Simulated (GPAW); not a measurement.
GeS (Pnma), treated twice.

Symmetry: Pnma, No. 62, orthorhombic system. Conventional cell: a = 10.481 Å, b = 3.646 Å, c = 4.299 Å, α = 90.00°, β = 90.00°, γ = 90.00°. Nearest to Ge lie 3 S at 2.44 to 2.45 Å. Nearest to S lie 3 Ge at 2.44 to 2.45 Å. Farther neighbours and most contacts between anions are not listed.

```xyz
8
Lattice="10.4810 0.0000 0.0000 0.0000 3.6460 0.0000 0.0000 0.0000 4.2990" Properties=species:S:1:pos:R:3 pbc="T T T"
Ge    1.2797    0.9115    0.5490
Ge    3.9608    2.7345    2.6985
Ge    6.5202    0.9115    1.6005
Ge    9.2013    2.7345    3.7500
S     8.9036    0.9115    2.1594
S     6.8179    2.7345    0.0099
S     3.6631    0.9115    4.2891
S     1.5774    2.7345    2.1396
```

The cell and positions come from the Crystallography Open Database and are kept as given unless a step says otherwise.

The first (GPAW, G0W0 on PBE, PAW, 2×4×4 mesh, 173 bands, screening to 60 eV, Godby-Needs plasmon pole) moved the gap on the mesh from 1.11 eV to 1.42 eV.

Question: What gap does the second give (GPAW, one-shot HSE06 on PBE, PAW, 2×4×4 mesh, static)?

1.70 eV, that is +0.29 eV from the first. A hybrid holds a fixed share of exchange, and no screening is computed.

The 2×4×4 mesh is coarse for this cell, which bears on the long-range parts of exchange and screening.

Wall times in the study that this comes from, which may hold more runs than are used here (GPAW, GeS, 8 atoms, cutoff 450 eV), all on 4 MPI ranks of Arm Neoverse V1, shared host:

| run | level | k-mesh | bands | screening cutoff | frequencies | wall time |
| --- | --- | --- | --- | --- | --- | --- |
| SCF | PBE | 2×6×6 | – | – | – | 28 s |
| states at fixed density | PBE | 2×4×4 | 383 | – | – | 4.1 min |
| G0W0 | PBE | 2×4×4 | 173 | 60 eV | plasmon pole | 3.7 min |
| hybrid levels | HSE06 on PBE | 2×4×4 | – | – | – | 4.4 s |

Each time is that of one step. Some steps read the files of earlier runs, which need not all be listed here.

[Paths, hosts, dates, memory and timing lines, banners, echoed tables and standing remarks are left out of the program output.]

[Logs are printed without paths, hosts, clocks, repeated set-up lines and the standing remarks that a program may print on its own settings, such as how far it seeks lower states.]

[Runs of the session that timed out or met a known fault of the program may be left out.]

[Hosts, paths, dates, database ids (printed as entryN), source tags and the programs' standing remarks are cut or masked in the printed files.]
